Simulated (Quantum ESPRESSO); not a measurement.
# AlN (P6_3mc): modes at Γ and the response to a field, part 2 of 3

Which modes does AlN (P6_3mc) have at the zone centre?

Quantum ESPRESSO 7.5; DFT LDA, scalar-relativistic, plane waves, PseudoDojo norm-conserving pseudopotentials.

So far. Step 2 (A first look): A gap of 4.3 eV opens on this mesh, so the crystal is taken as an insulator; the start stands at -5.9 GPa. Step 4 (Self-consistent run for the response): The cell stands at 0.017 GPa, close enough for phonons. The relaxed cell has a = 3.082, c = 4.933 Å (conventional setting).

The database entry behind the starting cell differs from later determinations by our own check (inner coordinate u about 0.002 short), so it need not match the best structure at ambient conditions.

### 5. Linear response at Γ

At q = 0 one unit cell holds all displacements; symmetry groups them into irreducible representations that are solved one by one. The response to a field gives ε∞ and the Born charges, which polar modes need.

Input file ph.in:

```
phonons
 &inputph
    prefix='x',
    outdir='./tmp',
    fildyn='g.dyn',
    tr2_ph=1.0d-18,
    epsil=.true.,
 /
0.000000000000 0.000000000000 0.000000000000
```

Launch:

```console
$ OMP_NUM_THREADS=1 mpirun -n 4 ph.x -nk 4 -in ph.in > ph.out
```

The program printed:

```text
[banners, grids, parts of the stress and lines that vanish by symmetry left out]
[banner, memory and clock lines left out]
Program PHONON v.7.5

     ./tmp/x.save/

     IMPORTANT: XC functional enforced from input :
     Exchange-correlation= PW
                           (   1   4   0   0   0   0   0)
     Any further DFT definition will be discarded
     Please, verify this is what you really want

     G-vector sticks info

     Reading collected, re-writing distributed wavefunctions in ./tmp/

     Number and degeneracy of irreps per q-point
       N         xq(1)         xq(2)         xq(3)   N irreps
       1   0.000000000   0.000000000   0.000000000       8
        1   1   1   1   2   2   2   2

     Calculation of q =    0.0000000   0.0000000   0.0000000

     phonons

     bravais-lattice index     =            0
     lattice parameter (alat)  =       5.8242  a.u.
     unit-cell volume          =     273.8651 (a.u.)^3
     number of atoms/cell      =            4
     number of atomic types    =            2
     kinetic-energy cut-off    =      92.0000  Ry
     charge density cut-off    =     368.0000  Ry
     convergence threshold     =      1.0E-18
     beta                      =       0.7000
     number of iterations used =            4
     Exchange-correlation= PW
                           (   1   4   0   0   0   0   0)

     celldm(1)=    5.82419  celldm(2)=    0.00000  celldm(3)=    0.00000
     celldm(4)=    0.00000  celldm(5)=    0.00000  celldm(6)=    0.00000

     crystal axes: (cart. coord. in units of alat)
               a(1) = (  1.0000  0.0000  0.0000 )
               a(2) = ( -0.5000  0.8660  0.0000 )
               a(3) = (  0.0000  0.0000  1.6007 )

     reciprocal axes: (cart. coord. in units 2 pi/alat)
               b(1) = (  1.0000  0.5774 -0.0000 )
               b(2) = (  0.0000  1.1547  0.0000 )
               b(3) = (  0.0000 -0.0000  0.6247 )

     Atoms inside the unit cell:

     Cartesian axes

     site n.  atom      mass           positions (alat units)
        1  Al     26.9815   tau(    1) = (   -0.00000    0.57735   -0.00156  )
        2  Al     26.9815   tau(    2) = (    0.50000    0.28868    0.79877  )
        3  N      14.0070   tau(    3) = (   -0.00000    0.57735    0.60981  )
        4  N      14.0070   tau(    4) = (    0.50000    0.28868    1.41014  )

     Computing dynamical matrix for
                    q = (   0.0000000   0.0000000   0.0000000 )

     13 Sym.Ops. (with q -> -q+G )

     G cutoff =  316.1981  (  32619 G-vectors)     FFT grid: ( 36, 36, 60)
     number of k points=    36
                       cart. coord. in units 2pi/alat
        k(    1) = (   0.0000000   0.0000000   0.0000000), wk =   0.0061728
        k(    2) = (   0.0000000   0.0000000   0.1561855), wk =   0.0123457
        k(    3) = (   0.0000000   0.0000000  -0.3123710), wk =   0.0061728
        [... further k-points left out ...]

     PseudoPot. # 1 for Al read from file:
     ./pseudo/Al.upf
     Pseudo is Norm-conserving + core correction, Zval =  3.0
     Using radial grid of 1854 points,  6 beta functions with:
                l(1) =   0
                l(2) =   0
                l(3) =   1
                l(4) =   1
                l(5) =   2
                l(6) =   2

     PseudoPot. # 2 for N  read from file:
     ./pseudo/N.upf
     Pseudo is Norm-conserving + core correction, Zval =  5.0
     Using radial grid of 1058 points,  4 beta functions with:
                l(1) =   0
                l(2) =   0
                l(3) =   1
                l(4) =   1

     Mode symmetry, C_6v (6mm)  point group:

     Electric field:
     Dielectric constant
     Born effective charges as d Force / d E

     Atomic displacements:
     There are    8 irreducible representations

     Representation     1      1 modes -  To be done

     Representation     2      1 modes -  To be done

     Representation     3      1 modes -  To be done

     Representation     4      1 modes -  To be done

     Representation     5      2 modes -  To be done

     Representation     6      2 modes -  To be done

     Representation     7      2 modes -  To be done

     Representation     8      2 modes -  To be done

     Alpha used in Ewald sum =   2.8000

     Electric Fields Calculation

      iter #   1   av.it.:   7.3
      thresh= 1.000E-02 alpha_mix =  0.700 |ddv_scf|^2 =  4.197E-08

      iter #   2   av.it.:  12.9
      thresh= 2.049E-05 alpha_mix =  0.700 |ddv_scf|^2 =  5.259E-10

      iter #   3   av.it.:  13.3
      thresh= 2.293E-06 alpha_mix =  0.700 |ddv_scf|^2 =  1.741E-10

      iter #   4   av.it.:  12.3
      thresh= 1.319E-06 alpha_mix =  0.700 |ddv_scf|^2 =  1.966E-11

      iter #   5   av.it.:  12.6
      thresh= 4.434E-07 alpha_mix =  0.700 |ddv_scf|^2 =  9.458E-14

      iter #   6   av.it.:  12.4
      thresh= 3.075E-08 alpha_mix =  0.700 |ddv_scf|^2 =  4.398E-16

      iter #   7   av.it.:  12.7
      thresh= 2.097E-09 alpha_mix =  0.700 |ddv_scf|^2 =  1.000E-17

      iter #   8   av.it.:  12.8
      thresh= 3.163E-10 alpha_mix =  0.700 |ddv_scf|^2 =  3.489E-20

     End of electric fields calculation

          Dielectric constant in cartesian axis

          (       4.347007028      -0.000000001       0.000000000 )
          (      -0.000000001       4.347007029      -0.000000000 )
          (       0.000000000      -0.000000000       4.562034766 )

          Effective charges (d Force / dE) in cartesian axis without acoustic sum rule applied (asr)

           atom    1  Al    Mean Z*:        2.56237
      Ex  (        2.50837        0.00000        0.00000 )
      Ey  (        0.00000        2.50837        0.00000 )
      Ez  (        0.00000       -0.00000        2.67036 )
           atom    2  Al    Mean Z*:        2.56237
      Ex  (        2.50837        0.00000        0.00000 )
      Ey  (        0.00000        2.50837       -0.00000 )
      Ez  (        0.00000        0.00000        2.67036 )
           atom    3  N     Mean Z*:       -2.56195
      Ex  (       -2.50839        0.00000       -0.00000 )
      Ey  (        0.00000       -2.50839       -0.00000 )
      Ez  (        0.00000       -0.00000       -2.66906 )
           atom    4  N     Mean Z*:       -2.56195
      Ex  (       -2.50839        0.00000        0.00000 )
      Ey  (        0.00000       -2.50839       -0.00000 )
      Ez  (       -0.00000        0.00000       -2.66906 )

          Effective charges Sum: Mean:        0.00084
             -0.00004        0.00000       -0.00000
              0.00000       -0.00004       -0.00000
             -0.00000       -0.00000        0.00259

          Effective charges (d Force / dE) in cartesian axis with asr applied:
           atom    1  Al    Mean Z*:        2.56216
      E*x (        2.50838       -0.00000        0.00000 )
      E*y (       -0.00000        2.50838        0.00000 )
      E*z (        0.00000        0.00000        2.66971 )
           atom    2  Al    Mean Z*:        2.56216
      E*x (        2.50838       -0.00000        0.00000 )
      E*y (       -0.00000        2.50838        0.00000 )
      E*z (        0.00000        0.00000        2.66971 )
           atom    3  N     Mean Z*:       -2.56216
      E*x (       -2.50838        0.00000       -0.00000 )
      E*y (        0.00000       -2.50838       -0.00000 )
      E*z (        0.00000       -0.00000       -2.66971 )
           atom    4  N     Mean Z*:       -2.56216
      E*x (       -2.50838        0.00000        0.00000 )
      E*y (        0.00000       -2.50838        0.00000 )
      E*z (       -0.00000        0.00000       -2.66971 )

     Representation #   1 mode #   1

     Self-consistent Calculation

      iter #   1   av.it.:   7.2
      thresh= 1.000E-02 alpha_mix =  0.700 |ddv_scf|^2 =  1.475E-06

      iter #   2   av.it.:  11.4
      thresh= 1.215E-04 alpha_mix =  0.700 |ddv_scf|^2 =  1.289E-08

      iter #   3   av.it.:  11.7
      thresh= 1.135E-05 alpha_mix =  0.700 |ddv_scf|^2 =  2.700E-10

      iter #   4   av.it.:  12.1
      thresh= 1.643E-06 alpha_mix =  0.700 |ddv_scf|^2 =  6.934E-11

      iter #   5   av.it.:  11.4
      thresh= 8.327E-07 alpha_mix =  0.700 |ddv_scf|^2 =  8.170E-13

      iter #   6   av.it.:  11.6
      thresh= 9.039E-08 alpha_mix =  0.700 |ddv_scf|^2 =  1.824E-15

[...]
End of self-consistent calculation

     Convergence has been achieved

     Representation #   2 mode #   2

     Self-consistent Calculation

[...]
End of self-consistent calculation

     Convergence has been achieved

     Representation #   3 mode #   3

     Self-consistent Calculation

[...]
End of self-consistent calculation

     Convergence has been achieved

     Representation #   4 mode #   4

     Self-consistent Calculation

[...]
End of self-consistent calculation

     Convergence has been achieved

     Representation #   5 modes #   5   6

     Self-consistent Calculation

[...]
End of self-consistent calculation

     Convergence has been achieved

     Representation #   6 modes #   7   8

     Self-consistent Calculation

[...]
End of self-consistent calculation

     Convergence has been achieved

     Representation #   7 modes #   9  10

     Self-consistent Calculation

[...]
End of self-consistent calculation

     Convergence has been achieved

     Representation #   8 modes #  11  12

     Self-consistent Calculation

      iter #   1   av.it.:   7.7
      thresh= 1.000E-02 alpha_mix =  0.700 |ddv_scf|^2 =  4.802E-07

      iter #   2   av.it.:  13.1
      thresh= 6.930E-05 alpha_mix =  0.700 |ddv_scf|^2 =  6.860E-09

      iter #   3   av.it.:  13.2
      thresh= 8.282E-06 alpha_mix =  0.700 |ddv_scf|^2 =  5.472E-11

      iter #   4   av.it.:  13.1
      thresh= 7.398E-07 alpha_mix =  0.700 |ddv_scf|^2 =  4.848E-13

      iter #   5   av.it.:  12.9
      thresh= 6.962E-08 alpha_mix =  0.700 |ddv_scf|^2 =  2.716E-15

      iter #   6   av.it.:  13.0
      thresh= 5.212E-09 alpha_mix =  0.700 |ddv_scf|^2 =  1.403E-17

      iter #   7   av.it.:  13.1
      thresh= 3.745E-10 alpha_mix =  0.700 |ddv_scf|^2 =  4.028E-19

     End of self-consistent calculation

     Convergence has been achieved

     Number of q in the star =    1
     List of q in the star:
          1   0.000000000   0.000000000   0.000000000

          Dielectric constant in cartesian axis

          (       4.347007028      -0.000000001       0.000000000 )
          (      -0.000000001       4.347007029      -0.000000000 )
          (       0.000000000      -0.000000000       4.562034766 )

          Effective charges (d Force / dE) in cartesian axis without acoustic sum rule applied (asr)

           atom    1  Al    Mean Z*:        2.56237
      Ex  (        2.50837        0.00000        0.00000 )
      Ey  (        0.00000        2.50837        0.00000 )
      Ez  (        0.00000       -0.00000        2.67036 )
           atom    2  Al    Mean Z*:        2.56237
      Ex  (        2.50837        0.00000        0.00000 )
      Ey  (        0.00000        2.50837       -0.00000 )
      Ez  (        0.00000        0.00000        2.67036 )
           atom    3  N     Mean Z*:       -2.56195
      Ex  (       -2.50839        0.00000       -0.00000 )
      Ey  (        0.00000       -2.50839       -0.00000 )
      Ez  (        0.00000       -0.00000       -2.66906 )
           atom    4  N     Mean Z*:       -2.56195
      Ex  (       -2.50839        0.00000        0.00000 )
      Ey  (        0.00000       -2.50839       -0.00000 )
      Ez  (       -0.00000        0.00000       -2.66906 )

          Effective charges Sum: Mean:        0.00084
             -0.00004        0.00000       -0.00000
              0.00000       -0.00004       -0.00000
             -0.00000       -0.00000        0.00259

          Effective charges (d Force / dE) in cartesian axis with asr applied:
           atom    1  Al    Mean Z*:        2.56216
      E*x (        2.50838       -0.00000        0.00000 )
      E*y (       -0.00000        2.50838        0.00000 )
      E*z (        0.00000        0.00000        2.66971 )
           atom    2  Al    Mean Z*:        2.56216
      E*x (        2.50838       -0.00000        0.00000 )
      E*y (       -0.00000        2.50838        0.00000 )
      E*z (        0.00000        0.00000        2.66971 )
           atom    3  N     Mean Z*:       -2.56216
      E*x (       -2.50838        0.00000       -0.00000 )
      E*y (        0.00000       -2.50838       -0.00000 )
      E*z (        0.00000       -0.00000       -2.66971 )
           atom    4  N     Mean Z*:       -2.56216
      E*x (       -2.50838        0.00000        0.00000 )
      E*y (        0.00000       -2.50838        0.00000 )
      E*z (       -0.00000        0.00000       -2.66971 )

     Diagonalizing the dynamical matrix

     q = (    0.000000000   0.000000000   0.000000000 )

 **************************************************************************
     freq (    1) =      -0.022120 [THz] =      -0.737843 [cm-1]
     freq (    2) =      -0.020238 [THz] =      -0.675077 [cm-1]
     freq (    3) =      -0.020238 [THz] =      -0.675077 [cm-1]
     freq (    4) =       7.241994 [THz] =     241.566904 [cm-1]
     freq (    5) =       7.241994 [THz] =     241.566904 [cm-1]
     freq (    6) =      16.633438 [THz] =     554.831764 [cm-1]
     freq (    7) =      18.748256 [THz] =     625.374508 [cm-1]
     freq (    8) =      20.171440 [THz] =     672.846822 [cm-1]
     freq (    9) =      20.171440 [THz] =     672.846822 [cm-1]
     freq (   10) =      20.491536 [THz] =     683.524062 [cm-1]
     freq (   11) =      20.491536 [THz] =     683.524062 [cm-1]
     freq (   12) =      22.061455 [THz] =     735.890929 [cm-1]
 **************************************************************************

     Mode symmetry, C_6v (6mm)  point group:

     freq (   1-   1) =         -0.7  [cm-1]   --> A_1             I+R
     freq (   2-   3) =         -0.7  [cm-1]   --> E_1             I+R
     freq (   4-   5) =        241.6  [cm-1]   --> E_2             R
     freq (   6-   6) =        554.8  [cm-1]   --> B_1
     freq (   7-   7) =        625.4  [cm-1]   --> A_1             I+R
     freq (   8-   9) =        672.8  [cm-1]   --> E_2             R
     freq (  10-  11) =        683.5  [cm-1]   --> E_1             I+R
     freq (  12-  12) =        735.9  [cm-1]   --> B_1
```

Wall time 2.6 min (4 MPI ranks of Arm Neoverse V2, shared host); 10 min of CPU time.

Numbers from this step:

- miss of the charge sum rule: 0.002600 e
- largest acoustic frequency at the zone centre before the sum rule: -0.74 cm⁻¹
- highest optical zone-centre mode (no LO-TO term): 735.9 cm⁻¹
- lowest optical zone-centre mode: 241.6 cm⁻¹
- mean high-frequency dielectric constant: 4.419
- largest Born charge in size (third of the trace): 2.562 e

Born charge (rows field, columns displacement), before the sum rule (e), principal values of the symmetric part by kind of site:

| atom | atoms with these values | low | middle | high | mean |
| --- | --- | --- | --- | --- | --- |
| Al1 | 2 | 2.51 | 2.51 | 2.67 | 2.56 |
| N3 | 2 | -2.67 | -2.51 | -2.51 | -2.56 |

In full for N3:

```
-2.51  0.00  0.00
 0.00 -2.51  0.00
 0.00  0.00 -2.67
```

High-frequency dielectric tensor:

```
4.35 0.00 0.00
0.00 4.35 0.00
0.00 0.00 4.56
```

The acoustic modes at Γ come out as far as 0.7 cm⁻¹ from zero, where they should vanish, a small numerical error; the Born charges miss their sum rule by 0.0026 e, which is good.

### 6. Zone-centre analysis

A rigid shift of the crystal must cost nothing, but grids and finite bases break this; the acoustic sum rule is imposed before the matrix is diagonalised again. With Born charges the intensities follow, and the static dielectric tensor.

Input file dynmat.in:

```
 &input
    fildyn='g.dyn',
    asr='crystal',
    fileig='dynmat.eig',
    lperm=.true.,
 /
```

Launch:

```console
$ dynmat.x -in dynmat.in > dynmat.out
```

The program printed:

```text
[banner, memory and clock lines left out]
Program DYNMAT v.7.5

     Reading Dynamical Matrix from file g.dyn
     ...Force constants read
     ...epsilon and Z* read
     Acoustic Sum Rule: || Z*(ASR) - Z*(orig)|| =    1.297570E-03
     Acoustic Sum Rule: ||dyn(ASR) - dyn(orig)||=    2.138913E-06
     A direction for q was not specified:TO-LO splitting will be absent

     Polarizability (A^3 units)
     multiply by 0.467386 for Clausius-Mossotti correction
        10.809034   -0.000000    0.000000
        -0.000000   10.809034   -0.000000
         0.000000   -0.000000   11.503458

     IR activities are in (D/A)^2/amu units

# mode   [cm-1]    [THz]      IR
    1     -0.00   -0.0000    0.0000
    2     -0.00   -0.0000    0.0000
    3      0.00    0.0000    0.0000
    4    241.57    7.2420    0.0000
    5    241.57    7.2420    0.0000
    6    554.83   16.6334    0.0000
    7    625.37   18.7483   35.6679
    8    672.85   20.1714    0.0000
    9    672.85   20.1714    0.0000
   10    683.52   20.4915   31.4873
   11    683.52   20.4915   31.4873
   12    735.89   22.0615    0.0000

Electronic dielectric permittivity tensor (relative, adimensional)
         4.347007   -0.000000    0.000000
        -0.000000    4.347007   -0.000000
         0.000000   -0.000000    4.562035

 ... with zone-center polar mode contributions
         7.888941   -0.000000   -0.000000
        -0.000000    7.888941   -0.000000
        -0.000000   -0.000000    9.355065

[end of the log left out, with the tail of the file of modes that dynmat.x writes under the same name]
```

Wall time 0.45 s (1 thread).

Numbers from this step:

```yaml
mean_static_dielectric_constant: 8.378
```

Unit eigenvectors of the mass-weighted matrix after the sum rule; no LO-TO term. The modes at Γ (shares of kinetic energy by element, %):

| mode | frequency (cm⁻¹) | symmetry | Al % | N % |
| --- | --- | --- | --- | --- |
| 1 | 0.0 | acoustic | 66 | 34 |
| 2 | 0.0 | acoustic | 66 | 34 |
| 3 | 0.0 | acoustic | 66 | 34 |
| 4 | 241.6 | E2 | 71 | 29 |
| 5 | 241.6 | E2 | 71 | 29 |
| 6 | 554.8 | B1 | 100 | 0 |
| 7 | 625.4 | A1 | 34 | 66 |
| 8 | 672.8 | E2 | 29 | 71 |
| 9 | 672.8 | E2 | 29 | 71 |
| 10 | 683.5 | E1 | 34 | 66 |
| 11 | 683.5 | E1 | 34 | 66 |
| 12 | 735.9 | B1 | 0 | 100 |

Displacements in mode 4 (241.6 cm⁻¹), the largest set to 1:
```
Al1 -0.52  1.00  0.00
Al2  0.52 -1.00  0.00
N3   0.46 -0.89  0.00
N4  -0.46  0.89  0.00
```

Displacements in mode 12 (735.9 cm⁻¹), the largest set to 1:
```
Al1  0.00  0.00  0.00
Al2  0.00  0.00  0.00
N3   0.00  0.00  1.00
N4   0.00  0.00 -1.00
```

Degenerate modes summed, no LO-TO term. Lines of the infrared spectrum (strongest = 100):

| position (cm⁻¹) | lines merged | label | IR intensity, relative |
| --- | --- | --- | --- |
| 242 | 2 | E2 | 0.0 |
| 555 | 1 | B1 | 0.0 |
| 625 | 1 | A1 | 57 |
| 673 | 2 | E2 | 0.0 |
| 684 | 2 | E1 | 100 |
| 736 | 1 | B1 | 0.0 |

Static dielectric tensor (ions relaxed, fixed cell):

```
7.89 0.00 0.00
0.00 7.89 0.00
0.00 0.00 9.36
```

The rule moves no optical mode by more than 0.1 cm⁻¹.

(Part 2 of 3 ends here.)

[Host names and launcher messages were left out of these logs when they were recorded.]

[Logs are printed without paths, hosts, clocks, repeated set-up lines and the standing remarks that a program may print on its own settings, such as how far it seeks lower states.]

[Hosts, paths, dates, database ids (printed as entryN), source tags and the programs' standing remarks are cut or masked in the printed files.]
